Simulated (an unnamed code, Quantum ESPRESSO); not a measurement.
# GdAl: vibrational entropy S against temperature, fitted and tested on a withheld row

System: GdAl, 1 Gd and 1 Al in the cell, space group Pm-3m. Cell as run: a = 3.583, b = 3.583, c = 3.583 Å, angles 90.0, 90.0, 90.0°, 2 atoms.

Method: DFT PBEsol, scalar-relativistic, plane waves, PseudoDojo norm-conserving, 4f in core pseudopotentials (Quantum ESPRESSO 7.5). Settings shared by all rows: cutoff 44 Ry, 8×8×8 k-mesh, Gaussian occupations, smearing width 0.02 Ry, 2×2×2 q-mesh, acoustic sum rule “crystal”, DOS mesh 13×13×13. The files freeze the 4f shell of Gd into the core, so its moment is left out. These are harmonic frequencies at zero temperature: anharmonic shifts and linewidths and thermal expansion are left out. Spin-orbit coupling is left out, which can matter for the heavy elements here. The 4f electrons are frozen in the core as for a trivalent ion, in files made for PBE, so their moments and any magnetic order are left out. The relaxation ran at 44 Ry, under the 52 Ry recommended for these files; the stress of so short a basis can leave the cell about one per cent too small. The cutoff lies under the value recommended for these files.

Harmonic thermodynamic functions per atom, summed over the density of states scaled to three modes an atom; melting is ignored.

Computed values, one withheld:

```tsv
temperature (K)	vibrational entropy S (J/mol-atom/K)
0	0.00
50	5.70
100	14.44
200	27.96
300	?
400	44.08
500	49.50
600	53.97
700	57.77
800	61.07
900	63.98
1000	66.60
```

Q: Choose a law, fit it, and give the withheld vibrational entropy S (temperature = 300 K).

**Law.** At high temperature the harmonic entropy is S = 3R [ln(T/θ₀) + 1] + b/T², with kθ₀ the geometric mean of ħω, so S − 3R ln T is a straight line in 1/T² (3R = 24.943 J/(mol K), T in K). Only rows from 300 K up are used. In symbols, S − 3R ln T = c0 + c1 (10⁴/T²), with vibrational entropy S in J/mol-atom/K.

**Fit.** Least squares on 7 rows: the means are 0.026951 for 10⁴/T² and -105.596 for S − 3R ln T; the sums about the means are Sxx = 0.00210642 and Sxy = 0.013526. So c1 = Sxy/Sxx = 6.4213 and c0 = -105.596 − c1 × 0.026951 = -105.769.

```tsv
temperature (K)	10⁴/T²	S − 3R ln T	computed	fit	computed − fit
400	0.0625	-105.3675	44.08	44.080	0.000
500	0.04	-105.5135	49.50	49.501	-0.001
600	0.027778	-105.5912	53.97	53.971	-0.001
700	0.020408	-105.6362	57.77	57.768	0.002
800	0.015625	-105.6669	61.07	61.068	0.002
900	0.012346	-105.6949	63.98	63.985	-0.005
1000	0.01	-105.7029	66.60	66.598	0.002
```

The intercept is 3R (1 − ln θ₀), so θ₀ = exp(1 − c0/3R) = 189 K, or 131 cm⁻¹.

**Prediction.** At temperature = 300 K, 10⁴/T² = 0.11111, the fit gives S − 3R ln T = -105.0555, so the law predicts 37.216 J/mol-atom/K. The computed value is 37.22 J/mol-atom/K, within one unit of its last digit of the prediction. The row lies beyond the fitted rows, so this is an extrapolation.

Measured cost of this study's runs, whether or not they are used above (PBEsol, GdAl, 2 atoms, k-mesh 8×8×8, cutoff 44 Ry, q-mesh 2×2×2), on shared hosts:

| program | run | hardware | wall time |
| --- | --- | --- | --- |
| Quantum ESPRESSO's ph.x | phonons by linear response | 4 MPI ranks of Arm Neoverse V2 | 2.9 min |
| Quantum ESPRESSO's matdyn.x | phonon density of states, Eliashberg function | 1 thread of Arm Neoverse V2 | 7 s |

Each time is that of one step. Some steps read the files of earlier runs, which need not all be listed here.

[Host names and launcher messages were left out of these logs when they were recorded.]

[Logs are printed without paths, hosts, clocks, repeated set-up lines and the standing remarks that a program may print on its own settings, such as how far it seeks lower states.]

[Hosts, paths, dates, database ids (printed as entryN), source tags and the programs' standing remarks are cut or masked in the printed files.]
